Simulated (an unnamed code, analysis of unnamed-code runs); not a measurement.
# Ga2S3 (Cc), nudged elastic band: V_S hop (3.7 Å) (q = +2), part 2 of 2

How high is the barrier when S changes place in Ga2S3 (Cc)? The case: V_S hop (3.7 Å), charge +2, in a cell of 80 host atoms with 1 S taken out.

unnamed code; plane-wave PAW DFT, PBEsol; nudged elastic band between two relaxed defect structures at fixed charge in a uniform background.

So far, barrier forward (eV): step 4 (nudged elastic band, charge +2, PBEsol) 2.13; step 6 (barrier from single points, PBEsol, denser k-mesh) 2.11.

### 8. Barrier from single points, HSE06

Analysis of the runs above: barrier from HSE06 single points on the PBEsol path.

It gives:

| Quantity | Value |
| --- | --- |
| barrier forward | 2.285 eV |
| barrier backward | 2.284 eV |
| end less start | 7.34e-4 eV |

This gives 2.285 eV against the band's 2.132 eV.

### 9. Single point at the start point, r2SCAN

Three single points with a meta-GGA, at its higher cutoff of 500 eV, show what it does to the barrier on the path found. The start is shown; top and end are run alike.

This step: plane-wave PAW DFT, r2SCAN; single point of a defect supercell on a structure of the PBEsol path.

qp2.start.r2scan/input.yaml reads:

```yaml
crystal:
  lattice:
    - [11.12258966, -6.39364799, -0.00846553]
    - [11.12258966, 6.39364799, -0.00846553]
    - [-7.20867962, 0.0, 12.01065786]
  atoms:
    - { symbol: Ga, position: [0.36472851, 0.43382645, 0.19022906] }
    - { symbol: Ga, position: [0.36177394, 0.40880233, 0.42375023] }
[... 2 atom lines left out ...]
    - { symbol: S, position: [0.37379672, 0.28413924, 0.25120037] }
[... 37 atom lines left out ...]
    - { symbol: Ga, position: [0.67956809, 0.279176, 0.18623282] }
    - { symbol: Ga, position: [0.83041357, 0.16398589, 0.42144208] }
[... 1 atom line left out ...]
    - { symbol: S, position: [0.78476937, 0.37380274, 0.49580544] }
    - { symbol: S, position: [0.71295453, 0.11594794, 0.24573171] }
[... 1 atom line left out ...]
    - { symbol: S, position: [0.54595726, 0.45750465, 0.2632047] }
[... 8 atom lines left out ...]
    - { symbol: S, position: [0.94676462, 0.04857242, 0.53201427] }
[... 1 atom line left out ...]
    - { symbol: Ga, position: [0.86762725, 0.92248622, 0.18178698] }
    - { symbol: Ga, position: [0.92631779, 0.86245271, 0.43725556] }
[... 3 atom lines left out ...]
    - { symbol: S, position: [0.77422113, 0.88134127, 0.49613714] }
[... 3 atom lines left out ...]
    - { symbol: S, position: [0.54613464, 0.95877948, 0.25925057] }
[... 9 atom lines left out ...]
    - { symbol: S, position: [0.54883229, 0.95606088, 0.76080779] }
total_charge: 2
basis:
  ecutwfc: 500
  xc_grid: 2
hamiltonian:
  xc: r2scan
kpoints:
  mp_grid: { grid: [1, 1, 1], shift: [0.25, 0.25, 0.25] }
scf:
  occupations: { method: fixed }
  max_iter: 100
output:
  forces: true
  eigenvalues: true
checkpoint:
  write: "../qp2.start.r2scan.run"
  compress: false
  write_wavefunctions: false
  write_every: 100000
```

Started as:

```bash
$ dft run input.yaml --threads 32 --pin off --max-ram 84787MiB --backend cuda --events-out ev --progress --plain --runs-dir out --max-vram 78GiB
```

Elapsed: 2.2 s, on 1 × NVIDIA GB200 with 32 threads of Arm Neoverse V2, shared host; peak memory 1.6 GiB; 5.7 s of CPU time.

Read from the output:

- free energy: -163935.8640 eV

### 10. Barrier from single points, r2SCAN

Analysis of the runs above: barrier from r2SCAN single points on the PBEsol path.

It gives:

- barrier forward: 2.292 eV
- barrier backward: 2.291 eV
- end less start: 6.77e-4 eV

This gives 2.292 eV against the band's 2.132 eV.

### 11. Single point at the top of the path, PBEsol

A single point at the top of the band gives the levels near the gap and the populations there.

This step: plane-wave PAW DFT, PBEsol; single point of a defect supercell on a structure of the PBEsol path.

qp2.top.probe/input.yaml reads:

```yaml
crystal:
  lattice:
    - [11.12258966, -6.39364799, -0.00846553]
    - [11.12258966, 6.39364799, -0.00846553]
    - [-7.20867962, 0.0, 12.01065786]
  atoms:
    - { symbol: Ga, position: [0.34019389, 0.44224521, 0.17568048] }
    - { symbol: Ga, position: [0.45458796, 0.35320345, 0.40778808] }
[... 2 atom lines left out ...]
    - { symbol: S, position: [0.35329745, 0.28614979, 0.22346599] }
[... 33 atom lines left out ...]
    - { symbol: S, position: [0.46001707, 0.54343555, 0.50427502] }
[... 3 atom lines left out ...]
    - { symbol: Ga, position: [0.65520726, 0.31088167, 0.19798635] }
    - { symbol: Ga, position: [0.80704466, 0.18694245, 0.45412135] }
[... 1 atom line left out ...]
    - { symbol: S, position: [0.79407455, 0.38741562, 0.51240596] }
    - { symbol: S, position: [0.62812579, 0.19075375, 0.32959866] }
[... 10 atom lines left out ...]
    - { symbol: S, position: [0.97319217, 0.04207703, 0.5183233] }
[... 1 atom line left out ...]
    - { symbol: Ga, position: [0.90089558, 0.86949924, 0.1737035] }
    - { symbol: Ga, position: [0.93301072, 0.86723522, 0.44661103] }
[... 3 atom lines left out ...]
    - { symbol: S, position: [0.77606559, 0.88867799, 0.5003188] }
[... 3 atom lines left out ...]
    - { symbol: S, position: [0.53795703, 0.95900132, 0.25824497] }
[... 9 atom lines left out ...]
    - { symbol: S, position: [0.54982539, 0.95487235, 0.76443739] }
total_charge: 2
basis:
  ecutwfc: 420
  xc_grid: 2
hamiltonian:
  xc: pbesol
kpoints:
  mp_grid: { grid: [1, 1, 1], shift: [0.25, 0.25, 0.25] }
scf:
  occupations: { method: fixed }
  max_iter: 100
output:
  forces: true
  eigenvalues: true
  eigenstates: { localisation: true }
  populations: true
  write_density: true
  write_potential: true
  volumetric_format: npy
  elf: true
checkpoint:
  write: "../qp2.top.probe.run"
  compress: false
  write_wavefunctions: false
  write_every: 100000
```

Elapsed: 3.6 s, on 1 × NVIDIA GB200 with 32 threads; peak memory 1.6 GiB; 17 s of CPU time.

This step gave:

```yaml
free_energy: -161434.4191 eV
```

States next to the filling edge at the first k-point, on the run's own zero (eigenstates.tsv). The participation number counts the atoms that a state is spread over, of 79; bands count from 0.

```
spin  band  energy (eV)  occupation  participation  largest share on  share
both   342        5.055        2.00           23.8               S19   0.08
both   343        5.152        2.00           11.9               S19   0.18
both   344        5.239        2.00            7.1               S40   0.25
both   345        5.358        2.00            8.5               S78   0.23
both   346        5.420        2.00            9.8               S39   0.24
both   347        5.485        2.00            8.7                S9   0.21
both   348        7.156        0.00           11.9              Ga43   0.22
both   349        7.373        0.00           21.6              Ga52   0.15
both   350        7.577        0.00           24.6              Ga60   0.14
both   351        7.724        0.00           40.1              Ga60   0.09
both   352        7.866        0.00           53.7              Ga60   0.06
```

Under PBEsol at one point at (¼, ¼, ¼), the highest filled state is spread over 9 of 79 atoms, and the lowest empty one, 1.67 eV above it, is spread over 12 of 79 atoms.

The distance between the highest filled and the lowest empty level goes from 1.97 eV at the start to 1.67 eV at the top.

### 12. Outcome

```json
{
 "barrier forward": "2.13 eV (in doubt, see below)",
 "barrier backward": "2.13 eV",
 "end less start": "0.00 eV",
 "hop length": "3.80 Å",
 "band iterations, as the log counts them": "11",
 "barrier from single points, PBEsol, denser k-mesh": "2.11 eV (in doubt, see below)",
 "barrier from single points, HSE06": "2.28 eV (in doubt, see below)",
 "barrier from single points, r2SCAN": "2.29 eV (in doubt, see below)"
}
```

What this shows: The top of the band lies 2.13 eV above the start and 2.13 eV above the end. In at least one step between neighbouring images a covalent bond changes partner or an atom goes far. The images sample such a step coarsely, so the top may lie higher. Across functionals on this path (PBEsol 2.132, HSE06 2.285 and r2SCAN 2.292 eV) the forward values spread by 0.159 eV. No image-charge correction is applied; it largely cancels along a path if the charge stays localised alike. Limits: one k-point off the zone centre stands for the whole zone.

[Logs are printed without paths, hosts, clocks, repeated set-up lines and the standing remarks that a program may print on its own settings, such as how far it seeks lower states.]

[Hosts, paths, dates, database ids (printed as entryN), source tags and the programs' standing remarks are cut or masked in the printed files.]
